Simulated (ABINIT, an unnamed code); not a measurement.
# CaF2 (Fluorite): bands and cutoff in G0W0 with ABINIT, part 2 of 2

Aim: raise bands and screening cutoff together for CaF2 (Fluorite) and follow gap.

ABINIT 10.8.3; PBE and many-body steps on it, plane waves. Known limits of the many-body steps: not at the basis limit.

So far. Step 3 (Screening, 6×6×6 mesh, 57 bands, screening to 114.3 eV): Local fields lower ε∞ by 7 %. Step 4 (57 bands, 114.3 eV): The gap on the mesh goes from 7.33 eV to 10.29 eV, a correction of +2.95 eV.

## (6) 161 bands, 212.2 eV

This step: G0W0 on PBE, plane waves, norm-conserving pseudopotentials.

The input, run.abi:

```
acell 3*1.0 Angstrom
rprim 
  -0.000000000000 2.731000000000 2.731000000000
  2.731000000000 0.000000000000 2.731000000000
  2.731000000000 2.731000000000 -0.000000000000
ntypat 2
znucl 20 9
natom 3
typat 1 2 2
xred 
  0.000000000000 0.000000000000 0.000000000000
  0.250000000000 0.250000000000 0.250000000000
  0.750000000000 0.750000000000 0.750000000000
pp_dirpath "pseudos"
pseudos "Ca.upf, F.upf"
ecut 36
ngkpt 6 6 6
nshiftk 1
shiftk 0 0 0
kptopt 1
chksymbreak 0
istwfk *1
occopt 1
irdwfk 1
optdriver 4
nband 161
gwcalctyp 0
ecutsigx 36
symsigma 1
nkptgw 2
kptgw 
  0.5000000000 0.5000000000 0.0000000000
  0.0000000000 0.0000000000 0.0000000000
bdgw 
  10 14
  10 15
ecuteps 7.8
irdscr 1
ppmodel 1
indata_prefix "in"
outdata_prefix "out"
tmpdata_prefix "tmp"
```

On the command line:

```
$ OMP_NUM_THREADS=1 mpirun -n 4 abinit run.abi > log
```

Output:

```text
.Version 10.8.3 of ABINIT. v10.8.2 released Aug 2026.

 Symmetries : space group Fm -3 m (#225); Bravais cF (face-center cubic)
[... echo of the input left out ...]
== DATASET  1 ==================================================================
-   mpi_nproc: 4, omp_nthreads: 1 (-1 if OMP is not activated)

--- !DatasetInfo
iteration_state: {dtset: 1, }
dimensions: {natom: 3, nkpt: 16, mband: 161, nsppol: 1, nspinor: 1, nspden: 1, mpw: 2874, }
cutoff_energies: {ecut:  36.0, pawecutdg:  -1.0, }
electrons: {nelect:   2.40000000E+01, charge:   0.00000000E+00, occopt:   1.00000000E+00, tsmear:   1.00000000E-02, }

 SIGMA: Calculation of the GW corrections

 Based on a program developped by R.W. Godby, V. Olevano, G. Onida, and L. Reining.
 Incorporated in ABINIT by V. Olevano, G.-M. Rignanese, and M. Torrent.
.Using double precision arithmetic ; gwpc =  8

[... cell and pseudopotentials left out ...]
--------------------------------------------------------------------------------

 ==== K-mesh for the wavefunctions ====
 Number of points in the irreducible wedge :    16
[... list of points left out ...]
 Together with 48 symmetry operations and time-reversal symmetry
 yields   216 points in the full Brillouin Zone.

 ==== Q-mesh for screening function ====
 Number of points in the irreducible wedge :    16
[... list of points left out ...]
 Together with 48 symmetry operations and time-reversal symmetry
 yields   216 points in the full Brillouin Zone.

 vcoul_init : cutoff-mode = AUXILIARY_FUNCTION
 q-points for optical limit:   1
     1)      0.000010    0.000020    0.000030
 setmesh: FFT mesh size selected  =    40x   40x   40
          total number of points  =        64000

 Number of electrons calculated from density =   24.0000; Expected =   24.0000
[...]
number of omega for Sigma on real axis              0
 max omega for Sigma on real axis  [eV]           0.00
 zcut for avoiding poles [eV]                     0.10

 EPSILON^-1 parameters (SCR file):
 dimension of the eps^-1 matrix on file            283
 dimension of the eps^-1 matrix used               283
 number of plane-waves for wavefunctions          2741
 number of bands                                   161
 number of q-points in IBZ                          16
 number of frequencies                               2
 number of real frequencies                          1
 number of imag frequencies                          1

 matrix elements of self-energy operator (all in [eV])

 Perturbative Calculation

--- !SelfEnergy_ee
iteration_state: {dtset: 1, }
kpoint     : [   0.500,    0.500,    0.000, ]
spin       : 1
KS_gap     :    8.145
QP_gap     :   12.500
Delta_QP_KS:    4.355
data: !SigmaeeData |
     Band     E0 <VxcDFT>   SigX SigC(E0)      Z dSigC/dE  Sig(E)    E-E0       E
       10   0.851 -22.573 -30.137   4.902   0.814  -0.229 -24.739  -2.166  -1.315
       11   0.851 -22.573 -30.137   4.902   0.814  -0.229 -24.739  -2.166  -1.315
       12   1.210 -23.182 -30.767   4.986   0.813  -0.230 -25.296  -2.113  -0.904
[...]
--- !SelfEnergy_ee
iteration_state: {dtset: 1, }
kpoint     : [   0.000,    0.000,    0.000, ]
spin       : 1
KS_gap     :    7.585
QP_gap     :   10.662
Delta_QP_KS:    3.077
data: !SigmaeeData |
     Band     E0 <VxcDFT>   SigX SigC(E0)      Z dSigC/dE  Sig(E)    E-E0       E
[...]
14  10.399 -14.763  -7.265  -4.049   0.874  -0.144 -11.748   3.015  13.415
       15  10.399 -14.763  -7.265  -4.049   0.874  -0.144 -11.748   3.015  13.415

== END DATASET(S) ==============================================================
================================================================================

 -outvars: echo values of variables after computation  --------
           etotal      0.0000000000E+00
            nband         161
             nkpt          16
          spgroup         225
 [... the other variables as echoed above ...]

 Calculation completed.
```

This step gave:

* G0W0 gap on the points computed: 10.34 eV
* starting gap on the mesh: 7.332 eV
* k of the valence top: 0.5, 0.5, 0
* k of the conduction bottom: 0, 0, 0
* Z at the valence top: 0.813
* Z at the conduction bottom: 0.89
* least direct G0W0 gap on the computed points: 10.66 eV

Against G0W0 in ABINIT (6×6×6 mesh, 57 bands, screening to 114.3 eV, Godby-Needs plasmon pole), the gap moves by +0.056 eV.

## (7) Screening, 6×6×6 mesh, 377 bands, screening to 326.5 eV

This step: RPA screening on PBE, plane waves, norm-conserving pseudopotentials.

run.abi, as its differences from that of step 6:

```diff
@@ -24,17 +24,8 @@
 irdwfk 1
-optdriver 4
-nband 161
-gwcalctyp 0
-ecutsigx 36
-symsigma 1
-nkptgw 2
-kptgw 
-  0.5000000000 0.5000000000 0.0000000000
-  0.0000000000 0.0000000000 0.0000000000
-bdgw 
-  10 14
-  10 15
-ecuteps 7.8
-irdscr 1
-ppmodel 1
+optdriver 3
+nband 377
+ecuteps 12
+inclvkb 2
+awtr 1
+symchi 1
 indata_prefix "in"
```

Output:

```text
.Version 10.8.3 of ABINIT. v10.8.2 released Aug 2026.

 Symmetries : space group Fm -3 m (#225); Bravais cF (face-center cubic)
[... echo of the input left out ...]
== DATASET  1 ==================================================================
-   mpi_nproc: 4, omp_nthreads: 1 (-1 if OMP is not activated)

--- !DatasetInfo
iteration_state: {dtset: 1, }
dimensions: {natom: 3, nkpt: 16, mband: 377, nsppol: 1, nspinor: 1, nspden: 1, mpw: 2874, }
cutoff_energies: {ecut:  36.0, pawecutdg:  -1.0, }
[...]
--------------------------------------------------------------------------------
[... chi0 elements left out ...]
 For q-point:  0.000010 0.000020 0.000030
  dielectric constant =   2.1764
  dielectric constant without local fields =   2.3671

  Average fulfillment of the sum rule on Im[epsilon] for q-point    1 :     87.65  [%]
[... wings left out ...]
  q-point number  2        q = ( 0.166667, 0.000000, 0.000000) [r.l.u.]
--------------------------------------------------------------------------------
[... chi0 elements left out ...]
  Average fulfillment of the sum rule on Im[epsilon] for q-point    2 :     91.65  [%]

 [... 14 further q-points ...]
```

Numbers from this step:

```
ε∞ with local fields, on this mesh, along the program's q direction : 2.176
the same without local fields                                       : 2.367
plasma frequency                                                    : 28.50 eV
plane waves in the screening matrix                                 : 537
```

## (8) 377 bands, 326.5 eV

This step: G0W0 on PBE, plane waves, norm-conserving pseudopotentials.

run.abi, as its differences from that of step 7:

```diff
@@ -24,8 +24,17 @@
 irdwfk 1
-optdriver 3
+optdriver 4
 nband 377
+gwcalctyp 0
+ecutsigx 36
+symsigma 1
+nkptgw 2
+kptgw 
+  0.5000000000 0.5000000000 0.0000000000
+  0.0000000000 0.0000000000 0.0000000000
+bdgw 
+  10 14
+  10 15
 ecuteps 12
-inclvkb 2
-awtr 1
-symchi 1
+irdscr 1
+ppmodel 1
 indata_prefix "in"
```

Output:

```text
.Version 10.8.3 of ABINIT. v10.8.2 released Aug 2026.

 Symmetries : space group Fm -3 m (#225); Bravais cF (face-center cubic)
[... echo of the input left out ...]
== DATASET  1 ==================================================================
-   mpi_nproc: 4, omp_nthreads: 1 (-1 if OMP is not activated)

--- !DatasetInfo
iteration_state: {dtset: 1, }
dimensions: {natom: 3, nkpt: 16, mband: 377, nsppol: 1, nspinor: 1, nspden: 1, mpw: 2874, }
cutoff_energies: {ecut:  36.0, pawecutdg:  -1.0, }
[...]
Band     E0 <VxcDFT>   SigX SigC(E0)      Z dSigC/dE  Sig(E)    E-E0       E
[...]
14  10.399 -14.763  -7.265  -4.299   0.873  -0.145 -11.969   2.794  13.193
       15  10.399 -14.763  -7.265  -4.299   0.873  -0.145 -11.969   2.794  13.193

== END DATASET(S) ==============================================================
================================================================================

 -outvars: echo values of variables after computation  --------
           etotal      0.0000000000E+00
            nband         377
             nkpt          16
          spgroup         225
 [... the other variables as echoed above ...]

 Calculation completed.
```

Numbers from this step:

```
G0W0 gap on the points computed              : 10.48 eV
starting gap on the mesh                     : 7.332 eV
k of the valence top                         : 0.5, 0.5, 0
k of the conduction bottom                   : 0, 0, 0
least direct G0W0 gap on the computed points : 10.80 eV
```

Against G0W0 in ABINIT (6×6×6 mesh, 161 bands, screening to 212.2 eV, Godby-Needs plasmon pole), the gap moves by +0.138 eV.

## (9) Side by side

```csv
run,mesh,bands,screening cutoff (eV),DFT gap (eV),gap on the mesh (eV),direct (eV),ε∞ used
"57 bands, 114.3 eV",6×6×6,57,114.3,7.332,10.285,10.606,2.18
"161 bands, 212.2 eV",6×6×6,161,212.2,7.332,10.341,10.661,2.18
"377 bands, 326.5 eV",6×6×6,377,326.5,7.332,10.479,10.795,2.18
```

## (10) Outcome

| Item | Value |
| --- | --- |
| 57 bands, 114.3 eV | 10.285 eV |
| 161 bands, 212.2 eV | 10.341 eV |
| 377 bands, 326.5 eV | 10.479 eV |
| known limits | not at the basis limit |

What this shows: From the first rung to the last the gap moves by +0.19 eV. The steps are not yet shrinking, so no limit is drawn. In the G0W0 runs levels were corrected at 2 k points alone, so a gap called «on the mesh» is the least over those, and an edge elsewhere would be missed.

[Paths, hosts, dates, memory and timing lines, banners, echoed tables and standing remarks are left out of the program output.]

[Logs are printed without paths, hosts, clocks, repeated set-up lines and the standing remarks that a program may print on its own settings, such as how far it seeks lower states.]

[Runs of the session that timed out or met a known fault of the program may be left out.]

[Hosts, paths, dates, database ids (printed as entryN), source tags and the programs' standing remarks are cut or masked in the printed files.]

[G0W0 gaps are taken among the corrected bands and points alone; a level outside them can change the order at an edge.]

[Where the unnamed code stands beside ABINIT at settings called matched, ABINIT's density can come from a denser mesh and the files from another edition; pairs whose starting gaps differed by over 0.03 eV were left out, so agreement reads better than it is.]
